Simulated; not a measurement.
## Te_O in SrO (Fm-3m), charge 0

How does the lattice of SrO (Fm-3m) respond to Te_O at charge 0, and which states lie at the filling edge? The model is a cell of 24 host atoms with 1 O taken out and 1 Te put in.

Main program and level: unnamed code; plane-wave PAW DFT, r2SCAN; relaxation and single points of a defect supercell.

**1. Set-up**

The cell holds 24 atoms: 12 Sr, 11 O and 1 Te. Cell: a = 7.298 Å, b = 7.298 Å, c = 10.947 Å, α = 60.0°, β = 60.0°, γ = 60.0°. It derives from SrO (space group Fm-3m). Nearest the centre at fractional (0.500, 0.500, 0.667): Te24 at 0.00 Å, Sr15 at 2.58 Å, Sr11 at 2.58 Å, Sr21 at 2.58 Å, Sr5 at 2.58 Å, Sr17 at 2.58 Å, Sr9 at 2.58 Å, O14 at 3.65 Å.

The host's dielectric constants go in as inputs: 3.86 for the electrons alone, 21.43 with the ions, computed on the host (DFPT, PBEsol, on the r2SCAN cell), and a cell off the functional's own equilibrium shifts the ionic part.

The cell's shortest repeat is 7.3 Å.

**2. Relaxation, r2SCAN**

Each atom starts 0.03 Å or so off its site in a random direction: a symmetric start keeps its symmetry, and would miss off-centre moves and Jahn–Teller distortions. Forces are taken at one point at (¼, ¼, ¼).

Input file q0.relax/input.yaml:

```yaml
crystal:
  lattice:
    - [0.0, 5.16027195, 5.16027195]
    - [5.16027195, 0.0, 5.16027195]
    - [7.74040792, 7.74040792, 0.0]
  atoms:
    - { symbol: Sr, position: [0.25, 0.25, 0.16666667] }
    - { symbol: O, position: [0.0, 0.0, 0.0] }
    - { symbol: Sr, position: [0.25, 0.25, 0.5] }
    - { symbol: O, position: [0.0, 0.0, 0.33333333] }
    - { symbol: Sr, position: [0.25, 0.25, 0.83333333] }
    - { symbol: O, position: [0.0, 0.0, 0.66666667] }
    - { symbol: Sr, position: [0.25, 0.75, 0.16666667] }
    - { symbol: O, position: [0.0, 0.5, 0.0] }
    - { symbol: Sr, position: [0.25, 0.75, 0.5] }
    - { symbol: O, position: [0.0, 0.5, 0.33333333] }
    - { symbol: Sr, position: [0.25, 0.75, 0.83333333] }
    - { symbol: O, position: [0.0, 0.5, 0.66666667] }
    - { symbol: Sr, position: [0.75, 0.25, 0.16666667] }
    - { symbol: O, position: [0.5, 0.0, 0.0] }
    - { symbol: Sr, position: [0.75, 0.25, 0.5] }
    - { symbol: O, position: [0.5, 0.0, 0.33333333] }
    - { symbol: Sr, position: [0.75, 0.25, 0.83333333] }
    - { symbol: O, position: [0.5, 0.0, 0.66666667] }
    - { symbol: Sr, position: [0.75, 0.75, 0.16666667] }
    - { symbol: O, position: [0.5, 0.5, 0.0] }
    - { symbol: Sr, position: [0.75, 0.75, 0.5] }
    - { symbol: O, position: [0.5, 0.5, 0.33333333] }
    - { symbol: Sr, position: [0.75, 0.75, 0.83333333] }
    - { symbol: Te, position: [0.5, 0.5, 0.66666667] }
  host:
    repeats: [2, 2, 3]
    atoms:
      - { symbol: Sr, position: [0.5, 0.5, 0.5] }
      - { symbol: O, position: [0.0, 0.0, 0.0] }
basis:
  ecutwfc: 500
  xc_grid: 2
hamiltonian:
  xc: r2scan
  pseudopotentials: { kind: paw, paw: { folder: soft_1 } }
kpoints:
  mp_grid: { grid: [1, 1, 1], shift: [0.25, 0.25, 0.25] }
scf:
  occupations: { method: fixed }
  max_iter: 100
output:
  forces: true
  charged_corrections:
    epsilon: 3.86
    static_epsilon: 21.43
    defect_position: [0.5, 0.5, 0.666667]
relax:
  f_tol: 0.01
  max_steps: 80
  random_displacement: { amplitude: 0.03, seed: 3783 }
checkpoint:
  write: "../q0.relax.run"
  compress: false
  write_wavefunctions: true
  write_every: 100000
```

Started as:

```
> dft run input.yaml --threads 8 --pin off --max-ram 15073MiB --backend cpu --events-out ev --progress --plain --runs-dir out
```

Numbers of over 12 decimals in the logs are rounded to 6 here.

Output:

```text
[... repeated set-up lines and file paths are left out, and long positions are rounded to six places ...]
Engine: dft, aarch64-unknown-linux-gnu
Pseudopotentials: kind: paw
Pseudopotential: Sr, paw, valence charge 10, recommended cutoff 500 eV (meta_gga), soft_1/Sr.paw
Pseudopotential: O, paw, valence charge 6, recommended cutoff 500 eV (meta_gga), soft_1/O.paw
Pseudopotential: Te, paw, valence charge 16, recommended cutoff 500 eV (meta_gga), soft_1/Te.paw
Functional definition: r2SCAN
  parameter k0 = 0.174
  parameter k1 = 0.065
  parameter a1 = 4.9479
  exchange = r2scan_x(k0 = k0, k1 = k1, a1 = a1)
  correlation = r2scan_c
Crystal: 24 atoms, lattice volume = 412.229 Å³
Basis set: ecut = 500 eV, 10419 PW (Γ), exchange–correlation on 108×108×160 points (8 copies of the dense FFT grid, shifted against one another)
Bands: 125, of which v1, the nominal top of the filled ones, is band 101 counted from 1 (100 counted from 0)
Symmetry: 1 space group operations
k-points: 1
Non-local potential: Sr, projectors of the file, l = 0: 3, l = 1: 2, l = 2: 2
Non-local potential: O, projectors of the file, l = 0: 2, l = 1: 2, l = 2: 1
Non-local potential: Te, projectors of the file, l = 0: 2, l = 1: 2, l = 2: 2, l = 3: 1
PAW form: soft (Blöchl's): semilocal exchange-correlation on the pseudo side does not see the compensation charge
PAW frozen core: Sr, regenerated for the run's functional (the file was generated under x = pbe(κ = 0.804, μ = 0.219515), c = pbe(β = 0.066725))
PAW frozen core: O, regenerated for the run's functional (the file was generated under x = pbe(κ = 0.804, μ = 0.219515), c = pbe(β = 0.066725))
PAW frozen core: Te, regenerated for the run's functional (the file was generated under x = pbe(κ = 0.804, μ = 0.219515), c = pbe(β = 0.066725))
PAW one-centre angular grid: Sr, 302 points (default); XC on 160 Gauss nodes
PAW one-centre angular grid: O, 302 points (default); XC on 160 Gauss nodes
PAW one-centre angular grid: Te, 590 points (default); XC on 160 Gauss nodes
Initial density: superposition of atomic densities (chi_scale 0.1, normalization cell, long waves kept (reshape's long-wave potential 0.30 eV rms))
Initial wavefunctions: pseudopotential atomic-orbital guess
Functional: x = r2scan, c = r2scan; τ floored in thin density (d = 2e-4 eV/Å³)
SCF iter   1: F=—  HF=-55944.551468 eV  |F-HF|=—  |Δ(HF+E_count)|=         —  Δρ=8.63e-2  dr2=3.20e1  dr2_τ=1.12e0  ethr=3.10e-3  ⟨swp⟩=11.0  Hψ=525  notcnv=0  defer=22
preconditioner: auto → Resta (q_TF=auto, 2.422 Å⁻¹)  ε∞=3.3  [insulator: Δε(μ)=1.695 eV  Ē_g=15.787 eV  n_scr=88 (ndim 8)  ℏωp=23.7 eV  f_vac=0.000  ε∞_Penn≈3.3]
SCF iter   2: F=—  HF=-55942.134775 eV  |F-HF|=—  |Δ(HF+E_count)|=    2.42e0  Δρ=3.85e-2  dr2=7.15e0  dr2_τ=1.11e0  ethr=3.10e-3  ⟨swp⟩=6.0  Hψ=270  notcnv=0  defer=21
SCF iter   3: F=—  HF=-55941.475353 eV  |F-HF|=—  |Δ(HF+E_count)|=   6.59e-1  Δρ=1.66e-2  dr2=1.51e0  dr2_τ=5.21e-2  ethr=3.10e-3  ⟨swp⟩=3.0  Hψ=173  notcnv=0  defer=21
SCF iter   4: F=—  HF=-55941.839731 eV  |F-HF|=—  |Δ(HF+E_count)|=   3.64e-1  Δρ=4.09e-3  dr2=6.87e-2  dr2_τ=6.96e-3  ethr=7.50e-4  ⟨swp⟩=6.0  Hψ=242  notcnv=0  defer=22
SCF iter   5: F=—  HF=-55941.851508 eV  |F-HF|=—  |Δ(HF+E_count)|=   1.18e-2  Δρ=1.53e-3  dr2=7.87e-3  dr2_τ=8.05e-4  ethr=3.40e-5  ⟨swp⟩=6.0  Hψ=253  notcnv=0  defer=22
SCF iter   6: F=—  HF=-55941.851876 eV  |F-HF|=—  |Δ(HF+E_count)|=   3.68e-4  Δρ=9.68e-4  dr2=3.13e-3  dr2_τ=3.66e-4  ethr=3.89e-6  ⟨swp⟩=3.0  Hψ=198  notcnv=0  defer=22
SCF iter   7: F=—  HF=-55941.851511 eV  |F-HF|=—  |Δ(HF+E_count)|=   3.65e-4  Δρ=2.77e-4  dr2=2.62e-4  dr2_τ=1.48e-5  ethr=1.55e-6  ⟨swp⟩=2.0  Hψ=145  notcnv=0  defer=22
SCF iter   8: F=—  HF=-55941.851870 eV  |F-HF|=—  |Δ(HF+E_count)|=   3.59e-4  Δρ=6.80e-5  dr2=1.73e-5  dr2_τ=8.45e-7  ethr=1.30e-7  ⟨swp⟩=2.0  Hψ=226  notcnv=0  defer=22
SCF iter   9: F=-55941.851868 eV  HF=-55941.851870 eV  |F-HF|=1.70e-6  |Δ(HF+E_count)|=   1.22e-7  Δρ=2.53e-5  dr2=2.24e-6  dr2_τ=2.35e-7  ethr=1.24e-9  ⟨swp⟩=7.0  Hψ=538  notcnv=0
SCF 1 converged in 9 iterations: F = -55941.851868 eV  dr2 = 2.24e-6
  greatest PAW one-centre occupation: 0.998 electrons in one spin orbital (limit 2), on the Te atom at site 23 (counted from 0), in its partial waves of l = 2
relax step   1: F+E_penalty+E_count = -55941.85186801 eV  Δ(F+E_penalty+E_count) = +0.000e0 eV  max|allowed force component| = 6.674e0 eV/Å  Δτ_max = 0.0000 Å  (9 SCF iters, dr2 threshold 2.50e-6 eV, accepted)
[... the SCF cycles and remarks between the steps are left out from here to the last step ...]
relax step   2: F+E_penalty+E_count = -55946.03976874 eV  Δ(F+E_penalty+E_count) = -4.188e0 eV  max|allowed force component| = 1.186e0 eV/Å  Δτ_max = 0.1950 Å  (7 SCF iters, dr2 threshold 1.00e-4 eV, accepted)
relax step   3: F+E_penalty+E_count = -55946.60889543 eV  Δ(F+E_penalty+E_count) = -5.691e-1 eV  max|allowed force component| = 4.995e-1 eV/Å  Δτ_max = 0.1816 Å  (7 SCF iters, dr2 threshold 8.79e-5 eV, accepted)
relax step   4: F+E_penalty+E_count = -55946.76136646 eV  Δ(F+E_penalty+E_count) = -1.525e-1 eV  max|allowed force component| = 3.000e-1 eV/Å  Δτ_max = 0.0862 Å  (7 SCF iters, dr2 threshold 1.56e-5 eV, accepted)
relax step   5: F+E_penalty+E_count = -55946.75584930 eV  Δ(F+E_penalty+E_count) = +5.517e-3 eV  max|allowed force component| = 2.826e-1 eV/Å  Δτ_max = 0.0936 Å  (6 SCF iters, dr2 threshold 1.60e-5 eV, rejected (line search))
relax step   6: F+E_penalty+E_count = -55946.80093799 eV  Δ(F+E_penalty+E_count) = -3.957e-2 eV  max|allowed force component| = 1.292e-1 eV/Å  Δτ_max = 0.0463 Å  (8 SCF iters, accepted)
relax step   7: F+E_penalty+E_count = -55946.80638226 eV  Δ(F+E_penalty+E_count) = -5.444e-3 eV  max|allowed force component| = 9.736e-3 eV/Å  Δτ_max = 0.0194 Å  (5 SCF iters, dr2 threshold 3.10e-6 eV, accepted)
iter 1 solved again at ethr=7.31e-10 eV; its pass at ethr=3.10e-3 eV (dr2=1.48e-6 eV) is discarded
SCF iter   1: F=—  HF=-55946.806383 eV  |F-HF|=—  |Δ(HF+E_count)|=         —  Δρ=2.02e-5  dr2=1.48e-6  dr2_τ=2.34e-7  ethr=7.31e-10  ⟨swp⟩=1.0  Hψ=311  notcnv=0  defer=21
SCF iter   2: F=—  HF=-55946.806383 eV  |F-HF|=—  |Δ(HF+E_count)|=   2.29e-7  Δρ=8.04e-6  dr2=2.62e-7  dr2_τ=4.43e-8  ethr=7.31e-10  ⟨swp⟩=2.0  Hψ=193  notcnv=0  defer=21
SCF iter   3: F=-55946.806383 eV  HF=-55946.806383 eV  |F-HF|=2.38e-8  |Δ(HF+E_count)|=   2.54e-8  Δρ=4.30e-6  dr2=7.89e-8  dr2_τ=4.81e-9  ethr=4.95e-11  ⟨swp⟩=5.0  Hψ=422  notcnv=0
SCF 8 converged in 3 iterations: F = -55946.806383 eV  dr2 = 7.89e-8
relax step   8: F+E_penalty+E_count = -55946.80638299 eV  Δ(F+E_penalty+E_count) = -7.240e-7 eV  max|allowed force component| = 9.649e-3 eV/Å  Δτ_max = 0.0000 Å  (3 SCF iters, accepted)
NSCF: frozen V_eff on 1 k-points
the band table was solved once a step of the walk had ended and its energy, with any forces and stress, was formed, with the checks that follow a solve (771 applications of the Hamiltonian). They found nothing against the state; [...]
iter 1 solved again at ethr=3.91e-11 eV; its pass at ethr=3.10e-3 eV (dr2=7.89e-8 eV) is discarded
SCF iter   1: F=—  HF=-55946.806383 eV  |F-HF|=—  |Δ(HF+E_count)|=         —  Δρ=4.30e-6  dr2=7.88e-8  dr2_τ=4.80e-9  ethr=3.91e-11  ⟨swp⟩=1.0  Hψ=348  notcnv=0
SCF iter   2: F=-55946.806383 eV  HF=-55946.806383 eV  |F-HF|=1.19e-8  |Δ(HF+E_count)|=   2.01e-8  Δρ=2.64e-6  dr2=3.17e-8  dr2_τ=1.33e-9  ethr=3.90e-11  ⟨swp⟩=4.0  Hψ=335  notcnv=0
SCF 9 converged in 2 iterations: F = -55946.806383 eV  dr2 = 3.17e-8
NSCF: frozen V_eff on 1 k-points
the band table was solved once a step of the walk had ended and its energy, with any forces and stress, was formed, with the checks that follow a solve (568 applications of the Hamiltonian). They found nothing against the state; [...]
SCF converged after 2 iterations
Free energy (F): -55946.806383 eV
Harris-Foulkes:  -55946.806383 eV  (|F-HF|=1.19e-8)
Internal energy: -55946.806383 eV  (E = F + TS)
E sigma→0 (E₀):  -55946.806383 eV
Fermi energy:    8.915470 eV
--- Per-component energies (eV) ---
  E_band       = -956.770438
  E_kinetic    = 4899.400233
  E_local      = -11612.126943  (includes V_loc(G=0)·N_el)
  E_nonlocal   = 3432.033994
  E_hartree    = 3446.867816
  E_xc         = -2907.705080
  E_vxc        = -3326.794210  (∫ρ·V_xc dr)
  E_paw        = -39053.583776  (= ΣΔE_a)
  E_vpaw       = -1431.988251  (= ΣTr[D̂ρ^β])
  E_aug_tail   = 0.003009  (compensation charges beyond the density's cutoff)
  E_vtau       = 188.965925  (kinetic-family band-sum trace: ∫τ·v_τ [+ j·A + Jᵃ·Aᵃ] dr)
  E_ewald      = -14149.876724
  E_core_change = -1.818913  (= ΣΔE_core)
  E_smearing   = -0.000000  (= −TS)
  E_closure    = -0.000000  (closes the sum)
  Σ components = -55946.806383   (vs F -55946.806383, Δ=0.00e0)
--- Forces (eV/Å), atoms counted from 1 ---
  atom   1  Sr     0.00124198    -0.00348251     0.00519410
  atom   2  O     -0.00210605    -0.00330021     0.00053046
  atom   3  Sr    -0.00065725    -0.00442422    -0.00291282
  atom   4  O      0.00569271     0.00730230     0.00060688
  atom   5  Sr    -0.00231995    -0.00168166     0.00220367
  atom   6  O      0.00309028     0.00279321     0.00011886
  atom   7  Sr     0.00146819    -0.00267001    -0.00070745
  atom   8  O      0.00809048    -0.00005656     0.00364961
  atom   9  Sr     0.00037337     0.00188628     0.00040547
  atom  10  O     -0.00671012    -0.00281543    -0.00234851
  atom  11  Sr    -0.00439990    -0.00035828     0.00131982
  atom  12  O      0.00064542     0.00031166    -0.00017399
  atom  13  Sr    -0.00410291     0.00286308     0.00181091
  atom  14  O      0.00040562     0.00995262     0.00089662
  atom  15  Sr     0.00208075     0.00015302    -0.00165337
  atom  16  O     -0.00344143    -0.00769442     0.00040918
  atom  17  Sr    -0.00372903    -0.00549030    -0.00103742
  atom  18  O      0.00104260     0.00022410    -0.00070971
  atom  19  Sr     0.00067421     0.00479024    -0.00377827
  atom  20  O      0.00508364     0.00293930    -0.00534060
  atom  21  Sr     0.00130451     0.00188599    -0.00557025
  atom  22  O     -0.00259400    -0.00148906     0.00525735
  atom  23  Sr     0.00073379     0.00502170     0.00017109
  atom  24  Te     0.00091858     0.00075142     0.00185810
  max |Σ_I F_I| component: 7.41e-3 eV/Å
--- Band table (eV) ---
  k-point 0: bands = ["-26.1949", "-26.1889", "-26.1425", "-26.1231", [... 117 left out ...] "16.2330", "16.4959", "16.5192", "16.6176"]
--- Relaxed structure (8 steps of the walk, 7 accepted, 0 SCFs on fresh bases) ---
  F+E_penalty+E_count = -55946.80638299 eV   max|allowed force component| = 9.649e-3 eV/Å
  atoms:
    - { symbol: Sr, position: [0.259444, 0.257268, 0.154033] }
    - { symbol: O, position: [-0.012303, -0.014410, 0.025390] }
    - { symbol: Sr, position: [0.250530, 0.248301, 0.506362] }
    - { symbol: O, position: [0.014383, 0.012355, 0.307774] }
    - { symbol: Sr, position: [0.224037, 0.222070, 0.858313] }
    - { symbol: O, position: [0.001122, -0.000972, 0.666499] }
    - { symbol: Sr, position: [0.263332, 0.736689, 0.166673] }
    - { symbol: O, position: [-0.009241, 0.502290, 0.004757] }
    - { symbol: Sr, position: [0.227946, 0.781110, 0.480451] }
    - { symbol: O, position: [0.011450, 0.495594, 0.328605] }
    - { symbol: Sr, position: [0.219009, 0.772043, 0.852847] }
    - { symbol: O, position: [0.000983, 0.499028, 0.666689] }
    - { symbol: Sr, position: [0.738678, 0.261297, 0.166708] }
    - { symbol: O, position: [0.504399, -0.011192, 0.004699] }
    - { symbol: Sr, position: [0.783358, 0.225987, 0.480356] }
    - { symbol: O, position: [0.497592, 0.009283, 0.328669] }
    - { symbol: Sr, position: [0.774101, 0.217225, 0.852864] }
    - { symbol: O, position: [0.501160, -0.001108, 0.666636] }
    - { symbol: Sr, position: [0.742686, 0.740714, 0.179304] }
    - { symbol: O, position: [0.503491, 0.501359, -0.001595] }
    - { symbol: Sr, position: [0.777980, 0.775945, 0.475207] }
    - { symbol: O, position: [0.498692, 0.496657, 0.334757] }
    - { symbol: Sr, position: [0.751671, 0.749896, 0.826971] }
    - { symbol: Te, position: [0.501029, 0.498909, 0.666602] }
```

Run time: 26 s. Hardware: 8 threads of Arm Neoverse V1, shared host; peak memory 0.88 GiB.

Step by step:

| step | energy less that of the first step (eV) | largest force component (eV/Å) |
| --- | --- | --- |
| 1 | 0.0000 | 6.6741 |
| 2 | -4.1879 | 1.1861 |
| 3 | -4.7570 | 0.4995 |
| 4 | -4.9095 | 0.3000 |
| 5 | -4.9040 | 0.2826 |
| 6 | -4.9491 | 0.1292 |
| 7 | -4.9545 | 0.0097 |
| 8 | -4.9545 | 0.0096 |

Relaxation step 5 was tried and not accepted.

The atoms that moved most (Å, from the sites as typed, ahead of the random displacement, the mean shift of all atoms taken out):

| atom | dx | dy | dz | length |
| --- | --- | --- | --- | --- |
| Sr5 | 0.054 | 0.054 | -0.279 | 0.289 |
| Sr21 | -0.053 | -0.053 | 0.278 | 0.288 |
| Sr15 | -0.271 | 0.015 | 0.048 | 0.275 |
| Sr9 | 0.014 | -0.270 | 0.046 | 0.275 |
| Sr11 | 0.270 | -0.014 | -0.047 | 0.274 |
| Sr17 | -0.013 | 0.270 | -0.045 | 0.274 |
| O4 | -0.129 | -0.129 | 0.138 | 0.228 |
| O2 | 0.127 | 0.128 | -0.138 | 0.227 |

Final coordinates:

```xyz
24
Lattice="0.0000 5.1603 5.1603 5.1603 0.0000 5.1603 7.7404 7.7404 0.0000" Properties=species:S:1:pos:R:3 pbc="T T T"
Sr    2.5199    2.5311    2.6664
O     0.1222    0.1330   -0.1378
Sr    5.2008    5.2123    2.5741
O     2.4460    2.4565    0.1380
Sr    7.7896    7.7998    2.3020
O     5.1540    5.1648    0.0008
Sr    5.0916    2.6490    5.1604
O     2.6288   -0.0109    2.5443
Sr    7.7496    4.8952    5.2070
O     5.1009    2.6026    2.6165
Sr   10.5853    7.7315    5.1141
O     7.7356    5.1655    2.5802
Sr    2.6388    5.1022    5.1601
O    -0.0214    2.6392    2.5451
Sr    4.8843    7.7605    5.2085
O     2.5919    5.1117    2.6156
Sr    7.7225   10.5961    5.1155
O     5.1543    7.7462    2.5804
Sr    5.2102    5.2203    7.6547
O     2.5748    2.5858    5.1853
Sr    7.6824    7.6929    8.0187
O     5.1540    5.1645    5.1363
Sr   10.2708   10.2799    7.7485
Te    7.7343    7.7452    5.1599
```

The largest force component ends at 0.0096 eV/Å, within the tolerance of 0.01 eV/Å. The energy fell by 4.95 eV, counted from the randomly displaced start.

Neighbours of Te24 at the end:

| atom | distance (Å) |
| --- | --- |
| Sr15 | 2.850 |
| Sr9 | 2.850 |
| Sr17 | 2.851 |
| Sr11 | 2.851 |
| Sr5 | 2.859 |
| Sr21 | 2.860 |
| O12 | 3.648 |
| O18 | 3.648 |
| O6 | 3.649 |
| O22 | 3.649 |
| O20 | 3.650 |

[end of part 1 of 2]

[Logs are printed without paths, hosts, clocks, repeated set-up lines and the standing remarks that a program may print on its own settings, such as how far it seeks lower states.]

[Hosts, paths, dates, database ids (printed as entryN), source tags and the programs' standing remarks are cut or masked in the printed files.]

[A defect's name tells the site on which it was built; relaxed atoms can leave that site.]

[For some hosts the program warned that the k-mesh of the response run may be too coarse for force constants and the static dielectric constant; such warnings are not shown here.]
